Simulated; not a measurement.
## Sensitivity of the G0W0 gap of LiGeN (P6_3mc)

Aim: change settings of a G0W0 run on LiGeN (P6_3mc) and see what moves.

Calculated with an electronic-structure code; G0W0 on PBE, plane waves, PAW; PAW set soft_1.

### Step 1. The starting structure

It takes space group P6_3mc (No. 186, hexagonal). The conventional cell has a = 3.012 Å, b = 3.012 Å, c = 9.419 Å, α = 90.00°, β = 90.00°, γ = 120.00°. Li has 3 N at 2.18 Å nearest. Nearest to Ge lie 3 N at 2.00 Å. N has 3 Ge at 2.00 Å and 3 Li at 2.18 Å nearest. Farther neighbours and most contacts between anions are not listed.

The cell and positions are those that the Materials Project relaxed with its own functionals (PBE, PBE+U or r2SCAN), kept fixed.

### Step 2. The base run: 6×6×2 mesh, 168 empty bands, screening to 100 eV, PAW set soft_1 files

G0W0 replaces the xc potential by the self-energy, built once from these orbitals. Only a window of levels is corrected, while the sums run over the empty bands that the input names. This step takes PAW set soft_1 files.

input.yaml reads:

```yaml
crystal:
  lattice:
    - [3.0124085355, 0.0, 0.0]
    - [-1.5062042677, 2.6088223183, 0.0]
    - [0.0, 0.0, 9.419459]
  atoms:
    - { symbol: Li, position: [0.66666667, 0.33333333, 0.743392] }
    - { symbol: Li, position: [0.33333333, 0.66666667, 0.243392] }
    - { symbol: Ge, position: [0.0, 0.0, 0.498023] }
    - { symbol: Ge, position: [0.0, 0.0, 0.998023] }
    - { symbol: "N", position: [0.33333333, 0.66666667, 0.603223] }
    - { symbol: "N", position: [0.66666667, 0.33333333, 0.103223] }
kpoints:
  mp_grid: { grid: [6, 6, 2] }
hamiltonian:
  xc: pbe
  pseudopotentials: { kind: paw, paw: { folder: soft_1 } }
scf:
  occupations: { method: fixed }
gw:
  n_empty_bands: 168
  ecut_chi: 100
  qp_bands: [v2, c2]
  qp_kpoints: band_edges
  screening: { model: contour_deformation }
```

Command:

```bash
> dft run input.yaml --threads 2 --pin off --max-ram 92160MiB --backend cuda --events-out ev --progress --plain --runs-dir out --devices 1 --max-vram 13GiB
```

Numbers of over 12 decimals in the logs are rounded to 6 here.

The log of the run:

```text
GPUs: using 1 of 1 available (devices: 1).
Engine: dft, x86_64-unknown-linux-gnu
Pseudopotentials: kind: paw
Pseudopotential: Li, paw, valence charge 3, recommended cutoff 420 eV (normal), soft_1/Li.paw
Pseudopotential: Ge, paw, valence charge 14, recommended cutoff 420 eV (normal), soft_1/Ge.paw
Pseudopotential: N, paw, valence charge 5, recommended cutoff 420 eV (normal), soft_1/N.paw
Functional definition: PBE
  parameter kappa = 0.804
  parameter beta = 0.066725
  exchange = pbe_x(kappa = kappa, mu = beta*pi^2/3)
  correlation = pbe_c(beta = beta)
device memory: the entry about to start is reckoned to put 0.8 GiB on a device that reports 42.8 GiB free (of which the cap on the GPU budget leaves the run 13.0 GiB)
GPU FFT provider: cuFFT
GPU libraries: cuBLAS 13.8.2, cuFFT 12.4.0, cuSOLVER 12.3.4
Crystal: 6 atoms, lattice volume = 74.026 Å³
Basis set: ecut = 420 eV, 1399 PW (Γ)
Bands: 28, of which v1, the nominal top of the filled ones, is band 22 counted from 1 (21 counted from 0)
Symmetry: 12 space group operations
Space group: P63mc (ITA 186), of the structure as read, at distance tolerance 4.2e-5 Å
k-points: 14 of 72
Non-local potential: Li, projectors of the file, l = 0: 3, l = 1: 2, l = 2: 1
Non-local potential: Ge, projectors of the file, l = 0: 2, l = 1: 2, l = 2: 3, l = 3: 1
Non-local potential: N, projectors of the file, l = 0: 2, l = 1: 2, l = 2: 1
PAW form: soft (Blöchl's): semilocal exchange-correlation on the pseudo side does not see the compensation charge
PAW one-centre angular grid: Li, 110 points (default); XC on 96 Gauss nodes
PAW one-centre angular grid: Ge, 590 points (default); XC on 64 Gauss nodes
PAW one-centre angular grid: N, 110 points (default); XC on 64 Gauss nodes
Initial density: superposition of atomic densities (chi_scale 0.1, normalization cell, long waves kept (reshape's long-wave potential 0.12 eV rms))
Initial wavefunctions: pseudopotential atomic-orbital guess
GPU buffer pool allocated for 36864 grid points (all kernels)
GPU transforms: local potential and band sums: pruned to the plane-wave sphere, on 24×24×64
Functional: x = pbe(κ = 0.804, μ = 0.219515), c = pbe(β = 0.066725)
SCF iter   1: F=—  HF=-9769.977535 eV  |F-HF|=—  |Δ(HF+E_count)|=         —  Δρ=6.83e-2  dr2=3.07e0  ethr=3.10e-3  ⟨swp⟩=4.0  Hψ=1438  notcnv=0  defer=33
preconditioner: auto → Resta (q_TF=auto, 2.502 Å⁻¹)  ε∞=2.8  [insulator: Δε(μ)=1.650 eV  Ē_g=20.311 eV  n_scr=24 (ndim 8)  ℏωp=27.3 eV  f_vac=0.000  ε∞_Penn≈2.8]
SCF iter   2: F=—  HF=-9769.208222 eV  |F-HF|=—  |Δ(HF+E_count)|=   7.69e-1  Δρ=3.31e-2  dr2=5.44e-1  ethr=3.10e-3  ⟨swp⟩=2.0  Hψ=652  notcnv=0  defer=52
SCF iter   3: F=—  HF=-9769.110578 eV  |F-HF|=—  |Δ(HF+E_count)|=   9.76e-2  Δρ=1.42e-2  dr2=1.21e-1  ethr=1.24e-3  ⟨swp⟩=2.1  Hψ=482  notcnv=0  defer=55
[...]
E_xc         = -280.879534
  E_vxc        = -305.082537  (∫ρ·V_xc dr)
  E_paw        = -4331.039587  (= ΣΔE_a)
  E_vpaw       = -658.828167  (= ΣTr[D̂ρ^β])
  E_aug_tail   = 0.002326  (compensation charges beyond the density's cutoff)
  E_ewald      = -3167.999191
  E_smearing   = -0.000000  (= −TS)
  E_closure    = 0.000000  (closes the sum)
  Σ components = -9769.099719   (vs F -9769.099719, Δ=0.00e0)
--- Band table (eV; the first three rows and the last of 14) ---
  k-point 0: bands = [... 18 lower, 6.4820, 6.4833, 6.4833, 7.3003, 10.1465, 11.1052, 14.7704, 15.1786, ... 2 higher]
  k-point 1: bands = [... 18 lower, 6.4827, 6.4827, 6.4827, 6.4827, 10.7690, 10.7690, 14.9735, 14.9735, ... 2 higher]
  k-point 2: bands = [... 18 lower, 5.5700, 6.0101, 6.0361, 7.5131, 11.2091, 12.3259, 13.5923, 13.8388, ... 2 higher]
  k-point 13: bands = [... 18 lower, 4.4853, 4.4853, 6.8044, 6.8044, 10.0211, 10.0211, 12.0109, 12.0109, ... 2 higher]
--- G₀W₀: contour deformation, 7 samples at zero and on the imaginary axis and 1 off it, 72 q-points, 168 empty bands' worth ---
  eigenvalues of the whole cell's RPA ε∞ on this k-mesh (on a slab, of 1 + 4πα/V) = 5.7997, 8.5908, 8.5908; static W/v taken at q = 0 is 0.128761
  bands read: the sum over 190 bands ends inside a degenerate multiplet in 1 slot, whose members it reads at an even weight; the widest, k=1: bands 189 to 192 (counted from 1) at 2/4 each
  gw.qp_kpoints: band_edges: 12 of 14 stored k-points solved, in 1 pass; an edge of the gap read off the rows below is read off those points alone
    valence top: of the k-points left out ik 5 came nearest to being solved in a further pass, in band 21 (counted from 1, as in the quasiparticle table): it holds the edge there only if its correction is more favourable than any solved in that band by at least 0.599 eV; those differ by 0.383 eV
    conduction bottom: of the k-points left out ik 11 came nearest to being solved in a further pass, in band 24 (counted from 1, as in the quasiparticle table): it holds the edge there only if its correction is more favourable than any solved in that band by at least 1.213 eV; those differ by 0.473 eV
    ik  band        ε_KS         Σx   Σc(E_QP)       V_xc       Z   E_QP_lin       E_QP  E_QP is
     0    21      6.4833   -21.5983     3.0635   -18.3506  0.7386     6.2985     6.2991  root
     0    22      7.3003   -18.4841     2.5383   -15.6312  0.7360     6.9838     6.9857  root
     0    23     10.1465    -9.7921    -3.9598   -14.2555  0.7816    10.6534    10.6501  root
     0    24     11.1052   -10.2162    -4.4352   -15.3413  0.7727    11.8030    11.7951  root
     1    21      6.4827   -21.5990     3.0631   -18.3522  0.7385     6.2984     6.2990  root
     1    22      6.4827   -21.5990     3.0631   -18.3522  0.7385     6.2984     6.2990  root
     1    23     10.7690   -10.3579    -4.2004   -15.1913  0.7738    11.4082    11.4020  root
     1    24     10.7690   -10.3579    -4.2004   -15.1913  0.7738    11.4082    11.4020  root
[...]
13    21      6.8044   -15.8717     1.6060   -13.7431  0.7565     6.2765     6.2818  root
    13    22      6.8044   -15.8717     1.6060   -13.7431  0.7565     6.2765     6.2818  root
    13    23     10.0211    -8.6289    -3.5593   -12.4793  0.7725    10.3134    10.3121  root
    13    24     10.0211    -8.6289    -3.5593   -12.4793  0.7725    10.3134    10.3121  root
[key lines of the parts left out:]
SCF converged after 8 iterations
Free energy (F): -9769.099719 eV
Fermi energy:    7.578000 eV
```

Run time: 22 s. Hardware: 1 × NVIDIA H100 80GB HBM3 (shared by 6 runs) with 2 threads of AMD EPYC 7R13 (Zen 3), shared host; peak memory 1.2 GiB.

In the SCF lines HF is the Harris–Foulkes energy and dr2 the Hartree energy of the density residual, in eV; the loop may stop once dr2 is under the threshold and the program's other checks hold. Hψ counts applications of the Hamiltonian.

Numbers from this step:

```
bands summed                                 : 190
RPA ε∞ on this mesh (eigenvalues)            : 5.800, 8.591, 8.591
plane waves in the screening matrix          : 177
q-points in the mesh                         : 72
G0W0 gap on the mesh                         : 2.069 eV
k of the valence top                         : 0.1667, 0.1667, 0
k of the conduction bottom                   : 0, -0.5, 0
starting gap on the mesh                     : 1.467 eV
Z at the valence top                         : 0.7442
Z at the conduction bottom                   : 0.7758
least direct G0W0 gap on the computed points : 3.244 eV
```

The gap on the mesh goes from 1.47 eV to 2.07 eV, a correction of +0.60 eV. Between the two edge states, bare exchange in place of the xc potential would open the gap by 6.01 eV, and correlation takes back 5.41 eV.

### Step 3. Variant: larger pair-density box

Edit input.yaml of step 2 so:

```diff
@@ -25 +25,2 @@
   screening: { model: contour_deformation }
+  ecutfock_ratio: 2
```

The log of the run:

```text
GPUs: using 1 of 1 available (devices: 1).
[...]
GPU FFT provider: cuFFT
GPU libraries: cuBLAS 13.8.2, cuFFT 12.4.0, cuSOLVER 12.3.4
Crystal: 6 atoms, lattice volume = 74.026 Å³
Basis set: ecut = 420 eV, 1399 PW (Γ)
Bands: 28, of which v1, the nominal top of the filled ones, is band 22 counted from 1 (21 counted from 0)
[... 1 set-up line left out ...]
[...]
k-points: 14 of 72
[...]
GPU buffer pool allocated for 36864 grid points (all kernels)
[...]
SCF iter   1: F=—  HF=-9769.977535 eV  |F-HF|=—  |Δ(HF+E_count)|=         —  Δρ=6.83e-2  dr2=3.07e0  ethr=3.10e-3  ⟨swp⟩=4.0  Hψ=1438  notcnv=0  defer=33
[...]
SCF iter   8: F=-9769.099719 eV  HF=-9769.099719 eV  |F-HF|=4.58e-8  |Δ(HF+E_count)|=   2.17e-6  Δρ=7.52e-6  dr2=3.68e-8  ethr=2.27e-10  ⟨swp⟩=6.4  Hψ=1450  notcnv=0
SCF 1 converged in 8 iterations: F = -9769.099719 eV  dr2 = 3.68e-8
[...]
NSCF: frozen V_eff on 14 k-points, pencils in batches of 32, up to order 112
[...]
NSCF: frozen V_eff on 14 k-points
G₀W₀ screening: q 1/14
[... further progress lines ...]
SCF converged after 8 iterations
Free energy (F): -9769.099719 eV
[...]
Internal energy: -9769.099719 eV  (E = F + TS)
E sigma→0 (E₀):  -9769.099719 eV
Fermi energy:    7.578000 eV
[...]
--- Band table (eV; the first three rows and the last of 14) ---
  k-point 0: bands = [... 18 lower, 6.4820, 6.4833, 6.4833, 7.3003, 10.1465, 11.1052, 14.7704, 15.1786, ... 2 higher]
  k-point 1: bands = [... 18 lower, 6.4827, 6.4827, 6.4827, 6.4827, 10.7690, 10.7690, 14.9735, 14.9735, ... 2 higher]
  k-point 2: bands = [... 18 lower, 5.5700, 6.0101, 6.0361, 7.5131, 11.2091, 12.3259, 13.5923, 13.8388, ... 2 higher]
  k-point 13: bands = [... 18 lower, 4.4853, 4.4853, 6.8044, 6.8044, 10.0211, 10.0211, 12.0109, 12.0109, ... 2 higher]
[...]
0    21      6.4833   -21.5983     3.0635   -18.3506  0.7386     6.2985     6.2991  root
     0    22      7.3003   -18.4841     2.5383   -15.6312  0.7360     6.9838     6.9857  root
     0    23     10.1465    -9.7921    -3.9598   -14.2555  0.7816    10.6534    10.6501  root
     0    24     11.1052   -10.2162    -4.4352   -15.3413  0.7727    11.8030    11.7951  root
     1    21      6.4827   -21.5990     3.0631   -18.3522  0.7385     6.2984     6.2990  root
     1    22      6.4827   -21.5990     3.0631   -18.3522  0.7385     6.2984     6.2990  root
     1    23     10.7690   -10.3579    -4.2004   -15.1913  0.7738    11.4082    11.4020  root
     1    24     10.7690   -10.3579    -4.2004   -15.1913  0.7738    11.4082    11.4020  root
[...]
13    21      6.8044   -15.8717     1.6060   -13.7431  0.7565     6.2765     6.2818  root
    13    22      6.8044   -15.8717     1.6060   -13.7431  0.7565     6.2765     6.2818  root
    13    23     10.0211    -8.6289    -3.5593   -12.4793  0.7725    10.3134    10.3121  root
    13    24     10.0211    -8.6289    -3.5593   -12.4793  0.7725    10.3134    10.3121  root
```

Run time: 20 s. Hardware: 1 × NVIDIA H100 80GB HBM3 (shared by 6 runs) with 2 threads; peak memory 1.2 GiB; 26 s of CPU time.

The G0W0 gap on the mesh is 2.069 eV.

Against the base:

```tsv
setting	base	variant
ecutfock ratio	-	2
```

```tsv
quantity	variant	base
starting gap on the mesh	1.467	1.467
G0W0 gap on the mesh	2.069	2.069
least direct G0W0 gap on the computed points	3.244	3.244
Z at the valence top	0.744	0.744
Z at the conduction bottom	0.776	0.776
```

### Step 4. Variant: coarser q mesh

Edit input.yaml of step 3 so:

```diff
@@ -25,2 +25,2 @@
   screening: { model: contour_deformation }
-  ecutfock_ratio: 2
+  q_mesh: [3, 3, 1]
```

The log of the run:

```text
GPUs: using 1 of 1 available (devices: 1).
[...]
GPU FFT provider: cuFFT
GPU libraries: cuBLAS 13.8.2, cuFFT 12.4.0, cuSOLVER 12.3.4
Crystal: 6 atoms, lattice volume = 74.026 Å³
Basis set: ecut = 420 eV, 1399 PW (Γ)
Bands: 28, of which v1, the nominal top of the filled ones, is band 22 counted from 1 (21 counted from 0)
[... 1 set-up line left out ...]
[...]
k-points: 14 of 72
[...]
GPU buffer pool allocated for 36864 grid points (all kernels)
[...]
SCF iter   1: F=—  HF=-9769.977535 eV  |F-HF|=—  |Δ(HF+E_count)|=         —  Δρ=6.83e-2  dr2=3.07e0  ethr=3.10e-3  ⟨swp⟩=4.0  Hψ=1438  notcnv=0  defer=33
[...]
SCF iter   8: F=-9769.099719 eV  HF=-9769.099719 eV  |F-HF|=4.58e-8  |Δ(HF+E_count)|=   2.17e-6  Δρ=7.52e-6  dr2=3.68e-8  ethr=2.27e-10  ⟨swp⟩=6.4  Hψ=1450  notcnv=0
SCF 1 converged in 8 iterations: F = -9769.099719 eV  dr2 = 3.68e-8
[...]
G₀W₀ screening: q 1/3
[... further progress lines ...]
SCF converged after 8 iterations
Free energy (F): -9769.099719 eV
[...]
Internal energy: -9769.099719 eV  (E = F + TS)
E sigma→0 (E₀):  -9769.099719 eV
Fermi energy:    7.578000 eV
[...]
--- Band table (eV; the first three rows and the last of 14) ---
  k-point 0: bands = [... 18 lower, 6.4820, 6.4833, 6.4833, 7.3003, 10.1465, 11.1052, 14.7704, 15.1786, ... 2 higher]
  k-point 1: bands = [... 18 lower, 6.4827, 6.4827, 6.4827, 6.4827, 10.7690, 10.7690, 14.9735, 14.9735, ... 2 higher]
  k-point 2: bands = [... 18 lower, 5.5700, 6.0101, 6.0361, 7.5131, 11.2091, 12.3259, 13.5923, 13.8388, ... 2 higher]
  k-point 13: bands = [... 18 lower, 4.4853, 4.4853, 6.8044, 6.8044, 10.0211, 10.0211, 12.0109, 12.0109, ... 2 higher]
[...]
0    21      6.4833   -22.2335     3.5991   -18.3506  0.7275     6.1978     6.1995  root
     0    22      7.3003   -18.7743     2.7884   -15.6312  0.7313     6.9429     6.9455  root
     0    23     10.1465    -9.2572    -4.4694   -14.2555  0.7683    10.6803    10.6754  root
     0    24     11.1052    -9.7634    -4.8671   -15.3413  0.7580    11.8280    11.8160  root
     1    21      6.4827   -22.2194     3.5871   -18.3522  0.7279     6.2010     6.2025  root
     1    22      6.4827   -22.2194     3.5871   -18.3522  0.7279     6.2010     6.2025  root
     1    23     10.7690    -9.9107    -4.6260   -15.1913  0.7620    11.4318    11.4236  root
     1    24     10.7690    -9.9107    -4.6260   -15.1913  0.7620    11.4318    11.4236  root
[...]
13    21      6.8044   -16.2538     1.9632   -13.7431  0.7507     6.2507     6.2569  root
    13    22      6.8044   -16.2538     1.9632   -13.7431  0.7507     6.2507     6.2569  root
    13    23     10.0211    -8.2342    -3.9380   -12.4793  0.7632    10.3298    10.3282  root
    13    24     10.0211    -8.2342    -3.9380   -12.4793  0.7632    10.3298    10.3282  root
```

Elapsed: 13 s, on 1 × NVIDIA H100 80GB HBM3 (shared by 6 runs) with 2 threads; peak memory 1.1 GiB.

Against the base:

```tsv
setting	base	variant
q mesh	-	[3, 3, 1]
```

```tsv
quantity	variant	base
starting gap on the mesh	1.467	1.467
G0W0 gap on the mesh	2.103	2.069
least direct G0W0 gap on the computed points	3.286	3.244
Z at the valence top	0.738	0.744
Z at the conduction bottom	0.766	0.776
```

### Step 5. Summary of results

| Item | Value |
| --- | --- |
| base | 2.07 eV, 22 s |
| larger pair-density box | 2.07 eV, 20 s |
| coarser q mesh | 2.10 eV, 13 s |

What this shows: Larger pair-density box: the gap moves by +0.00 eV. Coarser q mesh: the gap moves by +0.03 eV; such settings are too crude to quote. All runs here use a coarse mesh and modest cutoffs; they test settings and are not final values. The many-body steps are scalar-relativistic: spin-orbit coupling is not in them.

[Paths, hosts, dates, memory and timing lines, banners, echoed tables and standing remarks are left out of the program output.]

[Logs are printed without paths, hosts, clocks, repeated set-up lines and the standing remarks that a program may print on its own settings, such as how far it seeks lower states.]

[Runs of the session that timed out or met a known fault of the program may be left out.]

[Cells called generated may have been cut or substituted from an entry of the Crystallography Open Database or the Materials Project.]

[Hosts, paths, dates, database ids (printed as entryN), source tags and the programs' standing remarks are cut or masked in the printed files.]
